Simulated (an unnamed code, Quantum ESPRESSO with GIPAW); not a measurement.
# From a field gradient to a quadrupolar line: 81Br in CsBrF6

A plane-wave PAW calculation (PBEsol, the unnamed code) gives this electric field gradient, in 10²¹ V/m² and Cartesian axes, at one Br site of CsBrF6 (atom 2; BrF6; site symmetry -3):

```
     -0.1742        0.0000        0.0000
      0.0000       -0.1742        0.0000
      0.0000        0.0000        0.3485
```

81Br has spin 3/2, Q = 0.2579 barn and |γ|/2π = 11.5384 MHz/T. The cell is the R-3 form of a database entry, atoms relaxed, static and at 0 K, with no spin-orbit coupling beside its heavy atoms. The PAW files were made for PBE.

**Task.** Find C_Q, η_Q and ν_Q, and the shift and width of the central transition under fast MAS at 9.4 T and 16.4 T.

1. The tensor is symmetric and traceless. Its eigenvalues, ordered by size, are V_xx = -0.1742, V_yy = -0.1742 and V_zz = 0.3485.

2. η_Q = (V_xx − V_yy)/V_zz = 0.000.

3. C_Q = eQV_zz/h. One unit of 10²¹ V/m² with one barn gives 24.18 MHz, so C_Q = 24.18 × 0.2579 × 0.3485 = 2.173 MHz. A spectrum shows its size, not its sign.

4. ν_Q = 3C_Q/[2I(2I−1)] = 1.087 MHz in size, and P_Q = |C_Q|√(1 + η²/3) = 2.173 MHz.

5. The resonances lie at ν0 = 108.46 and 189.23 MHz, so ν_Q/ν0 is 0.010 at most and second order holds. The centre of gravity moves by δ_Q = −(3/40)(P_Q/ν0)² F × 10⁶ ppm, with F = [I(I+1) − 3/4]/[I²(2I−1)²] = 0.3333: -10.0 ppm at 9.4 T and -3.30 ppm at 16.4 T.

6. Summing the second-order term over orientations gives a full width of 21.5 ppm (2.3 kHz) and 7.06 ppm (1.3 kHz). In ppm both fall as 1/B²: (9.4/16.4)² = 0.329. The spinning rate must pass the static width for this shape to show cleanly.

Run time: 1.1 s on 4 threads of Arm Neoverse V1, shared host (unnamed code, SCF and fields at the nuclei, PBEsol, CsBrF6, 8 atoms, k-mesh 4×4×4, cutoff 420 eV).

[Banner, clock, file and message-heading lines were taken out of the pw.x and gipaw.x logs.]

[Logs are printed without paths, hosts, clocks, repeated set-up lines and the standing remarks that a program may print on its own settings, such as how far it seeks lower states.]

[Hosts, paths, dates, database ids (printed as entryN), source tags and the programs' standing remarks are cut or masked in the printed files.]

[This study's Quantum ESPRESSO runs used a patched development version (8.0dev).]
